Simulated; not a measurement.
## NbB2 (P6/mmm): from the cell to its phonons

Task: relax NbB2 (P6/mmm), then find its harmonic phonons.

Program: an electronic-structure code. Level of theory: DFT PBEsol, scalar-relativistic, plane waves, PAW. Results are calculated unless marked as measured.

## (1) The starting structure

It takes space group P6/mmm (No. 191, hexagonal). The conventional cell has a = 3.110 Å, b = 3.110 Å, c = 3.270 Å, α = 90.00°, β = 90.00°, γ = 120.00°. Nb has 12 B at 2.43 Å nearest. Nearest to B lie 3 B at 1.80 Å and 6 Nb at 2.43 Å. Farther neighbours are not listed.

Coordinates:

```cif
data_structure
_symmetry_space_group_name_H-M 'P6/mmm'
_symmetry_Int_Tables_number 191
_cell_length_a 3.1100
_cell_length_b 3.1100
_cell_length_c 3.2700
_cell_angle_alpha 90.000
_cell_angle_beta 90.000
_cell_angle_gamma 120.000
_cell_volume 27.39
loop_
_atom_site_label
_atom_site_type_symbol
_atom_site_symmetry_multiplicity
_atom_site_Wyckoff_symbol
_atom_site_fract_x
_atom_site_fract_y
_atom_site_fract_z
_atom_site_occupancy
Nb1 Nb 1 a 0.00000 0.00000 0.00000 1
B1 B 2 d 0.33333 0.66667 0.50000 1
```

## (2) Relaxation

Harmonic phonons are second derivatives at a point where the forces vanish, and they are wanted at zero stress, so atoms and cell are relaxed first.

File input.yaml:

```yaml
crystal:
  lattice:
    - [3.11, 0.0, 0.0]
    - [-1.555, 2.6933390058, 0.0]
    - [0.0, 0.0, 3.27]
  atoms:
    - { symbol: Nb, position: [0.0, 0.0, 0.0] }
    - { symbol: B, position: [0.3333333333, 0.6666666667, 0.5] }
    - { symbol: B, position: [0.6666666667, 0.3333333333, 0.5] }
kpoints:
  mp_grid: { grid: [18, 18, 16] }
hamiltonian:
  xc: pbesol
scf:
  occupations: { method: gaussian, width: 0.1 }
output:
  forces: true
  stress: true
  eigenvalues: true
relax:
  adjacent_minimum: "off"
  f_tol: 0.005
  max_steps: 80
  cell: { stress_tol: 0.05 }
```

Started as:

```
dft run input.yaml --threads 4 --pin off --max-ram 14336MiB --backend cpu --events-out ev --progress --plain --runs-dir out
```

Numbers of over 12 decimals in the logs are rounded to 6 here.

Log:

```text
Engine: dft, aarch64-unknown-linux-gnu
Pseudopotentials: kind: paw
Pseudopotential: Nb, paw, valence charge 13, recommended cutoff 420 eV (normal), Nb.paw
Pseudopotential: B, paw, valence charge 3, recommended cutoff 420 eV (normal), B.paw
Functional definition: PBEsol
  exchange = pbesol_x
  correlation = pbesol_c
Crystal: 3 atoms, lattice volume = 27.390 Å³
Basis set: ecut = 420 eV, 551 PW (Γ), exchange–correlation on 48×48×48 points (8 copies of the dense FFT grid, shifted against one another)
Bands: 14, of which v1, the nominal top of the filled ones, is band 10 counted from 1 (9 counted from 0)
Symmetry: 24 space group operations
Space group: P6/mmm (ITA 191), of the structure as read, at distance tolerance 3.0e-5 Å
k-points: 333 of 5184
Non-local potential: Nb, projectors of the file, l = 0: 3, l = 1: 2, l = 2: 2, l = 3: 1
Non-local potential: B, projectors of the file, l = 0: 2, l = 1: 2, l = 2: 1
PAW form: soft (Blöchl's): semilocal exchange-correlation on the pseudo side does not see the compensation charge
PAW frozen core: Nb, regenerated for the run's functional, and the local potential with it (the file was generated under x = pbe(κ = 0.804, μ = 0.219515), c = pbe(β = 0.066725))
PAW frozen core: B, regenerated for the run's functional, and the local potential with it (the file was generated under x = pbe(κ = 0.804, μ = 0.219515), c = pbe(β = 0.066725))
PAW one-centre angular grid: Nb, 590 points (default); XC on 64 Gauss nodes
PAW one-centre angular grid: B, 110 points (default); XC on 64 Gauss nodes
Initial density: superposition of atomic densities (neutral atoms: chi_scale 0, normalization atom), corrected by the library's trained network
Initial wavefunctions: pseudopotential atomic-orbital guess
Functional: x = pbesol(κ = 0.804, μ = 0.123457), c = pbesol(β = 0.046)
SCF iter   1: F=—  HF=-4803.156341 eV  |F-HF|=—  |Δ(HF+E_count)|=         —  Δρ=4.59e-3  dr2=8.11e-3  ethr=1.77e-3  ⟨swp⟩=5.2  Hψ=24931  notcnv=0
preconditioner: auto → none  [metal: Δε(μ)=0.004 eV  Ē_g=9.432 eV  σ=0.100 eV  W_gap=0.02  n_scr=8 (ndim 8)  ℏωp=23.5 eV  f_vac=0.000  D(μ)=1.04/eV (n_scr^D=8)  sad-step TF]
SCF iter   2: F=—  HF=-4803.155097 eV  |F-HF|=—  |Δ(HF+E_count)|=   1.24e-3  Δρ=3.21e-3  dr2=4.66e-3  ethr=4.27e-5  ⟨swp⟩=1.0  Hψ=7360  notcnv=0
SCF iter   3: F=—  HF=-4803.153885 eV  |F-HF|=—  |Δ(HF+E_count)|=   1.21e-3  Δρ=7.84e-4  dr2=9.16e-5  ethr=2.45e-5  ⟨swp⟩=2.0  Hψ=6233  notcnv=0
SCF iter   4: F=—  HF=-4803.153853 eV  |F-HF|=—  |Δ(HF+E_count)|=   3.20e-5  Δρ=1.93e-4  dr2=3.52e-6  ethr=4.82e-7  ⟨swp⟩=2.0  Hψ=7687  notcnv=0
SCF iter   5: F=—  HF=-4803.153852 eV  |F-HF|=—  |Δ(HF+E_count)|=   3.82e-7  Δρ=3.15e-5  dr2=1.80e-7  ethr=1.85e-8  ⟨swp⟩=2.7  Hψ=7299  notcnv=0
SCF iter   6: F=-4803.153852 eV  HF=-4803.153852 eV  |F-HF|=1.03e-8  |Δ(HF+E_count)|=   7.15e-8  Δρ=1.01e-5  dr2=1.44e-8  ethr=5.26e-10  ⟨swp⟩=5.3  Hψ=16394  notcnv=0
SCF 1 converged in 6 iterations: F = -4803.153852 eV  dr2 = 1.44e-8
  greatest PAW one-centre occupation: 0.998 electrons in one spin orbital (limit 2), on the Nb atom at site 0 (counted from 0), in its partial waves of l = 0
relax step   1: F+E_penalty+E_count = -4803.15385227 eV  Δ(F+E_penalty+E_count) = +0.000e0 eV  max|allowed force component| = 3.084e-16 eV/Å  Δτ_max = 0.0000 Å  P = -1.230 GPa  Ω = 27.390 Å³  (6 SCF iters, dr2 threshold 1.00e-7 eV, accepted)
Crystal: 3 atoms, lattice volume = 27.331 Å³
Initial density: handed on by an earlier stage of this run
Initial wavefunctions: those handed on with the density
iter 1 solved again at ethr=4.28e-6 eV; its pass at ethr=3.10e-3 eV (dr2=8.13e-4 eV) is discarded
SCF iter   1: F=—  HF=-4803.156517 eV  |F-HF|=—  |Δ(HF+E_count)|=         —  Δρ=1.55e-3  dr2=8.24e-4  ethr=4.28e-6  ⟨swp⟩=1.6  Hψ=29444  notcnv=0
preconditioner: auto → none  [metal: Δε(μ)=0.012 eV  Ē_g=9.465 eV  σ=0.100 eV  W_gap=0.07  n_scr=8 (ndim 8)  ℏωp=23.6 eV  f_vac=0.000  D(μ)=0.97/eV (n_scr^D=8)]
SCF iter   2: F=—  HF=-4803.156295 eV  |F-HF|=—  |Δ(HF+E_count)|=   2.22e-4  Δρ=5.85e-4  dr2=1.15e-4  ethr=4.28e-6  ⟨swp⟩=2.0  Hψ=5967  notcnv=0
SCF iter   3: F=—  HF=-4803.156266 eV  |F-HF|=—  |Δ(HF+E_count)|=   2.93e-5  Δρ=6.68e-5  dr2=1.01e-6  ethr=6.07e-7  ⟨swp⟩=2.1  Hψ=5968  notcnv=0
iter 4 did not close the SCF: its close was put off for the readings that it lacked (scf_convergence_deferred on its scf_iter line)
SCF iter   4: F=-4803.156266 eV  HF=-4803.156266 eV  |F-HF|=4.27e-9  |Δ(HF+E_count)|=   2.01e-7  Δρ=1.65e-5  dr2=2.63e-8  ethr=5.31e-9  ⟨swp⟩=2.4  Hψ=6994  notcnv=0
iter 5 did not close the SCF: its close was put off for the readings that it lacked (scf_convergence_deferred on its scf_iter line)
SCF iter   5: F=-4803.156266 eV  HF=-4803.156266 eV  |F-HF|=2.91e-11  |Δ(HF+E_count)|=   7.35e-9  Δρ=1.49e-6  dr2=2.15e-10  ethr=1.38e-10  ⟨swp⟩=2.1  Hψ=7792  notcnv=0
SCF iter   6: F=-4803.156266 eV  HF=-4803.156266 eV  |F-HF|=9.09e-13  |Δ(HF+E_count)|=  1.00e-11  Δρ=1.25e-7  dr2=1.45e-12  ethr=1.13e-12  ⟨swp⟩=1.1  Hψ=14461  notcnv=0
the search or the solves at the SCF's close seem to have found levels that the self-consistency loop had missed (the run counts 1). By its estimate they hold under 1e-12 electrons; where the run keeps them, the occupations were computed again with them
SCF 2 converged in 6 iterations: F = -4803.156266 eV  dr2 = 1.45e-12
relax step   2: F+E_penalty+E_count = -4803.15626571 eV  Δ(F+E_penalty+E_count) = -2.413e-3 eV  max|allowed force component| = 1.665e-16 eV/Å  Δτ_max = 0.0000 Å  P = -0.414 GPa  Ω = 27.331 Å³  energy of the carried Pulay correction = +8.202e-5 eV  (6 SCF iters, dr2 threshold 3.00e-7 eV, accepted)
Crystal: 3 atoms, lattice volume = 27.291 Å³
iter 1 solved again at ethr=2.58e-7 eV; its pass at ethr=3.10e-3 eV (dr2=4.90e-5 eV) is discarded
SCF iter   1: F=—  HF=-4803.156372 eV  |F-HF|=—  |Δ(HF+E_count)|=         —  Δρ=3.03e-4  dr2=4.76e-5  ethr=2.58e-7  ⟨swp⟩=1.0  Hψ=24846  notcnv=0
preconditioner: auto → none  [metal: Δε(μ)=0.006 eV  Ē_g=9.472 eV  σ=0.100 eV  W_gap=0.03  n_scr=8 (ndim 8)  ℏωp=23.6 eV  f_vac=0.000  D(μ)=0.97/eV (n_scr^D=8)]
SCF iter   2: F=—  HF=-4803.156364 eV  |F-HF|=—  |Δ(HF+E_count)|=   8.03e-6  Δρ=1.21e-4  dr2=7.04e-6  ethr=2.51e-7  ⟨swp⟩=1.3  Hψ=5082  notcnv=0
iter 3 did not close the SCF: its close was put off for the readings that it lacked (scf_convergence_deferred on its scf_iter line)
SCF iter   3: F=-4803.156362 eV  HF=-4803.156362 eV  |F-HF|=1.15e-8  |Δ(HF+E_count)|=   1.94e-6  Δρ=1.28e-5  dr2=2.85e-8  ethr=3.71e-8  ⟨swp⟩=2.1  Hψ=5987  notcnv=0
iter 4 did not close the SCF: its close was put off for the readings that it lacked (scf_convergence_deferred on its scf_iter line)
SCF iter   4: F=-4803.156362 eV  HF=-4803.156362 eV  |F-HF|=1.66e-10  |Δ(HF+E_count)|=   2.54e-9  Δρ=2.69e-6  dr2=9.52e-10  ethr=1.50e-10  ⟨swp⟩=2.4  Hψ=7136  notcnv=0
iter 5 did not close the SCF: its close was put off for the readings that it lacked (scf_convergence_deferred on its scf_iter line)
SCF iter   5: F=-4803.156362 eV  HF=-4803.156362 eV  |F-HF|=9.09e-12  |Δ(HF+E_count)|=  3.27e-11  Δρ=4.11e-7  dr2=2.10e-11  ethr=5.01e-12  ⟨swp⟩=2.7  Hψ=7662  notcnv=0
SCF iter   6: F=-4803.156362 eV  HF=-4803.156362 eV  |F-HF|=9.09e-13  |Δ(HF+E_count)|=  9.09e-13  Δρ=6.28e-8  dr2=2.68e-13  ethr=1.00e-12  ⟨swp⟩=1.0  Hψ=10778  notcnv=0
SCF 3 converged in 6 iterations: F = -4803.156362 eV  dr2 = 2.68e-13
relax step   3: F+E_penalty+E_count = -4803.15636190 eV  Δ(F+E_penalty+E_count) = -9.620e-5 eV  max|allowed force component| = 3.269e-16 eV/Å  Δτ_max = 0.0000 Å  P = +0.039 GPa  Ω = 27.291 Å³  energy of the carried Pulay correction = +1.305e-4 eV  (6 SCF iters, dr2 threshold 3.00e-7 eV, accepted)
[...]
relax step   4: F+E_penalty+E_count = -4803.15623140 eV  Δ(F+E_penalty+E_count) = +1.305e-4 eV  max|allowed force component| = 2.837e-16 eV/Å  Δτ_max = 0.0000 Å  P = +0.035 GPa  Ω = 27.291 Å³  stress off target by 5.02e-2 GPa  SCF on the basis re-selected at this cell (its energy is not comparable with the rows above)  (8 SCF iters)
[...]
relax step   5: F+E_penalty+E_count = -4803.15622801 eV  Δ(F+E_penalty+E_count) = +3.389e-6 eV  max|allowed force component| = 5.736e-16 eV/Å  Δτ_max = 0.0000 Å  P = -0.000 GPa  Ω = 27.294 Å³  energy of the carried Pulay correction = -3.855e-6 eV  (7 SCF iters, dr2 threshold 6.31e-9 eV, accepted)
iter 1 solved again at ethr=3.92e-8 eV; its pass at ethr=3.10e-3 eV (dr2=7.45e-6 eV) is discarded
SCF iter   1: F=—  HF=-4803.156230 eV  |F-HF|=—  |Δ(HF+E_count)|=         —  Δρ=5.13e-7  dr2=3.46e-11  ethr=3.92e-8  ⟨swp⟩=3.0  Hψ=36856  notcnv=0
eigensolver tolerance schedule: the retry pair's looser diagonalisation over-reported the residual by 215557.26 of it (diagonalisation noise at an unbounded share of the residual, at the tolerance the schedule requests for it); recorded, not acted on — ethr = c·dr2/N_el stays at c = 1.0e-1
SCF iter   2: F=—  HF=-4803.156233 eV  |F-HF|=—  |Δ(HF+E_count)|=   3.07e-6  Δρ=3.06e-7  dr2=2.02e-11  ethr=1.00e-12  ⟨swp⟩=3.0  Hψ=10180  notcnv=0
iter 3 did not close the SCF: its close was put off for the readings that it lacked (scf_convergence_deferred on its scf_iter line)
SCF iter   3: F=-4803.156233 eV  HF=-4803.156233 eV  |F-HF|=3.64e-12  |Δ(HF+E_count)|=  1.82e-12  Δρ=2.07e-7  dr2=6.41e-12  ethr=1.00e-12  ⟨swp⟩=1.0  Hψ=4662  notcnv=0
iter 4 did not close the SCF: its close was put off for the readings that it lacked (scf_convergence_deferred on its scf_iter line)
SCF iter   4: F=-4803.156233 eV  HF=-4803.156233 eV  |F-HF|=9.09e-13  |Δ(HF+E_count)|=  1.82e-12  Δρ=6.25e-8  dr2=1.48e-12  ethr=1.00e-12  ⟨swp⟩=1.0  Hψ=4662  notcnv=0
iter 5 did not close the SCF: its close was put off for the readings that it lacked (scf_convergence_deferred on its scf_iter line)
SCF iter   5: F=-4803.156233 eV  HF=-4803.156233 eV  |F-HF|=9.09e-13  |Δ(HF+E_count)|=  9.09e-13  Δρ=3.19e-8  dr2=3.60e-13  ethr=1.00e-12  ⟨swp⟩=1.0  Hψ=4662  notcnv=0
iter 6 did not close the SCF: its close was put off for the readings that it lacked (scf_convergence_deferred on its scf_iter line)
SCF iter   6: F=-4803.156233 eV  HF=-4803.156233 eV  |F-HF|=1.82e-12  |Δ(HF+E_count)|=  1.82e-12  Δρ=1.95e-8  dr2=1.45e-13  ethr=1.00e-12  ⟨swp⟩=1.0  Hψ=4662  notcnv=0
SCF iter   7: F=-4803.156233 eV  HF=-4803.156233 eV  |F-HF|=0.00e0  |Δ(HF+E_count)|=  9.09e-13  Δρ=9.53e-9  dr2=3.37e-14  ethr=1.00e-12  ⟨swp⟩=2.5  Hψ=14112  notcnv=0
SCF 6 converged in 7 iterations: F = -4803.156233 eV  dr2 = 3.37e-14
relax step   6: F+E_penalty+E_count = -4803.15623273 eV  Δ(F+E_penalty+E_count) = -4.716e-6 eV  max|allowed force component| = 5.736e-16 eV/Å  Δτ_max = 0.0000 Å  P = +0.000 GPa  Ω = 27.294 Å³  stress off target by 5.35e-4 GPa  SCF on the basis re-selected at this cell (its energy is not comparable with the rows above)  (7 SCF iters)
basis re-selected at this cell: Δ(F+E_penalty+E_count) = -4.716e-6 eV, ΔP = +0.000 GPa vs the last step (what re-selecting the basis moved, of the pressure what is left beyond the Pulay correction that the steps carried, after the strain that the cell walked since its last selection, with what the two solves' SCF thresholds leave and, on support functions, any second-order correction that the steps lacked; it is no m [...]
SCF converged after 7 iterations
Free energy (F): -4803.156233 eV
Harris-Foulkes:  -4803.156233 eV  (|F-HF|=0.00e0)
Internal energy: -4803.151392 eV  (E = F + TS)
E sigma→0 (E₀):  -4803.153812 eV
Entropy (-TS):   -0.004841 eV (-1.614 meV/atom)
Fermi energy:    18.684708 eV
--- Per-component energies (eV) ---
  E_band       = -15.388188
  E_kinetic    = 498.617954
  E_local      = -700.903667  (includes V_loc(G=0)·N_el)
  E_nonlocal   = 142.387871
  E_hartree    = 225.678236
  E_xc         = -241.730373
  E_vxc        = -293.048684  (∫ρ·V_xc dr)
  E_paw        = -3168.502330  (= ΣΔE_a)
  E_vpaw       = -113.798133  (= ΣTr[D̂ρ^β])
  E_aug_tail   = 0.000004  (compensation charges beyond the density's cutoff)
  E_ewald      = -1558.917217
  E_core_change = 0.218131  (= ΣΔE_core)
  E_smearing   = -0.004841  (= −TS)
  E_closure    = 0.000000  (closes the sum)
  Σ components = -4803.156233   (vs F -4803.156233, Δ=0.00e0)
--- Forces (eV/Å), atoms counted from 1 ---
  atom   1  Nb     0.00000000    -0.00000000     0.00000000
  atom   2  B     -0.00000000     0.00000000     0.00000000
  atom   3  B     -0.00000000    -0.00000000    -0.00000000
  max |Σ_I F_I| component: 3.70e-17 eV/Å
--- Stress (GPa, compression-positive) ---
       -0.000091      -0.000000      -0.000000
        0.000000      -0.000091      -0.000000
       -0.000000      -0.000000       0.000535
  P = ⅓ Tr σ = 0.0001 GPa (0.001 kbar)
--- Band table (eV; the first three rows and the last of 333) ---
  k-point 0: bands = [... 6 lower, 14.2363, 14.2943, 15.5496, 19.9237, 19.9237, 21.8837, 21.8837, 22.9063]
  k-point 1: bands = [... 6 lower, 14.2812, 14.2812, 15.7996, 19.6429, 19.6429, 21.7374, 21.7374, 22.9590]
  k-point 2: bands = [... 6 lower, 14.4153, 14.4153, 16.2999, 19.0529, 19.0529, 21.3296, 21.3296, 22.9465]
  k-point 332: bands = [... 6 lower, 12.4717, 14.2815, 14.2815, 20.9488, 23.3832, 23.3832, 23.8053, 23.8053]
--- Relaxed structure (4 steps of the walk, 4 accepted, 2 SCFs on fresh bases) ---
  F+E_penalty+E_count = -4803.15623273 eV   max|allowed force component| = 5.736e-16 eV/Å   (the final SCF, on the basis selected at the relaxed cell)
  cell:  # Å, volume = 27.2939 Å³
    - [3.095548, 0, 0]
    - [-1.547774, 2.680823, 0]
    - [0, 0, 3.288975]
  atoms:
    - { symbol: Nb, position: [0, 0, 0] }
    - { symbol: B, position: [0.333333, 0.666667, 0.5] }
    - { symbol: B, position: [0.666667, 0.333333, 0.5] }
```

It took 9.6 s on 4 threads of Arm Neoverse V2, shared host; peak memory 0.43 GiB.

Relaxation path:

| step | energy less that of the first step (eV) | largest force component (eV/Å) | pressure (GPa) | volume (Å³) |
| --- | --- | --- | --- | --- |
| 1 | 0.0000 | 0.0000 | -1.23 | 27.39 |
| 2 | -0.0024 | 0.0000 | -0.41 | 27.33 |
| 3 | -0.0025 | 0.0000 | 0.04 | 27.29 |
| 4* | -0.0024 | 0.0000 | 0.04 | 27.29 |
| 5 | -0.0024 | 0.0000 | 0.00 | 27.29 |
| 6* | -0.0024 | 0.0000 | 0.00 | 27.29 |

Relaxation steps marked * repeat the geometry before them on a plane-wave basis chosen anew for their cell, so energy and pressure can jump there.

The run keeps the 24 symmetry operations that it works with, so distortions that break them were not tested.

| conventional cell, symmetrised | before | after | change |
| --- | --- | --- | --- |
| a (Å) | 3.110 | 3.096 | -0.5 % |
| b (Å) | 3.110 | 3.096 | -0.5 % |
| c (Å) | 3.270 | 3.289 | +0.6 % |
| volume (Å³/atom) | 9.13 | 9.10 | -0.4 % |

Final coordinates:

```xyz
3
Lattice="3.0955 0.0000 0.0000 -1.5478 2.6808 0.0000 0.0000 0.0000 3.2890" Properties=species:S:1:pos:R:3 pbc="T T T"
Nb    0.0000    0.0000    0.0000
B     0.0000    1.7872    1.6445
B     1.5478    0.8936    1.6445
```

Numbers from this step:

```
pressure          : 1.18e-4 GPa
volume per atom   : 9.098 Å³
gap on the k-mesh : 0 eV
```

In this step the volume went from 9.13 to 9.10 Å³/atom.

## (3) Relaxing to small forces for the phonons

Phonons need a cell at rest on their own settings, so the relaxation is repeated with tight tolerances on forces and stress on the k mesh and occupations of the first response run.

input.yaml, the sections that differ from step 2:

```yaml
crystal:
  lattice:
    - [3.0955477212, 0.0, 0.0]
    - [-1.5477738606, 2.6808229652, 0.0]
    - [0.0, 0.0, 3.2889754036]
  atoms:
    - { symbol: Nb, position: [0.0, 0.0, 0.0] }
    - { symbol: B, position: [0.3333333333, 0.6666666667, 0.5] }
    - { symbol: B, position: [0.6666666667, 0.3333333333, 0.5] }
scf:
  occupations: { method: methfessel_paxton, width: 0.2 }
relax:
  adjacent_minimum: "off"
  f_tol: 0.001
  max_steps: 60
  cell: { stress_tol: 0.01 }
# kpoints, hamiltonian, output: as in step 2
```

Log:

```text
[...]
Crystal: 3 atoms, lattice volume = 27.294 Å³
Basis set: ecut = 420 eV, 551 PW (Γ), exchange–correlation on 48×48×48 points (8 copies of the dense FFT grid, shifted against one another)
Bands: 14, of which v1, the nominal top of the filled ones, is band 10 counted from 1 (9 counted from 0)
Symmetry: 24 space group operations
[...]
k-points: 333 of 5184
[...]
--- Relaxed structure (3 steps of the walk, 3 accepted, 1 SCFs on fresh bases) ---
[...]
cell:  # Å, volume = 27.2913 Å³
    - [3.095811, 0.0, 0.0]
    - [-1.547905, 2.681051, 0.0]
    - [0.0, 0.0, 3.288099]
  atoms:
    - { symbol: Nb, position: [0, 0.0, 0.0] }
    - { symbol: B, position: [0.333333, 0.666667, 0.500000] }
    - { symbol: B, position: [0.666667, 0.333333, 0.500000] }
[key lines of the parts left out:]
SCF converged after 4 iterations
Free energy (F): -4803.153699 eV
Fermi energy:    18.689623 eV
P = ⅓ Tr σ = 0.0021 GPa (0.021 kbar)
```

The job ended after 6.3 s (4 threads; peak memory 0.43 GiB; 22 s of CPU time).

Little changed from the start: no atom moved by 0.005 Å and no cell edge by 0.1 %.

Numbers from this step:

- pressure: 0.002123 GPa
- volume per atom: 9.097 Å³

The forces vanish by symmetry and the pressure is 0.002 GPa, within the tolerances set. The cell now holds 9.10 Å³/atom.

(Continued in part 2 of 2.)

[Logs are printed without paths, hosts, clocks, repeated set-up lines and the standing remarks that a program may print on its own settings, such as how far it seeks lower states.]

[Hosts, paths, dates, database ids (printed as entryN), source tags and the programs' standing remarks are cut or masked in the printed files.]
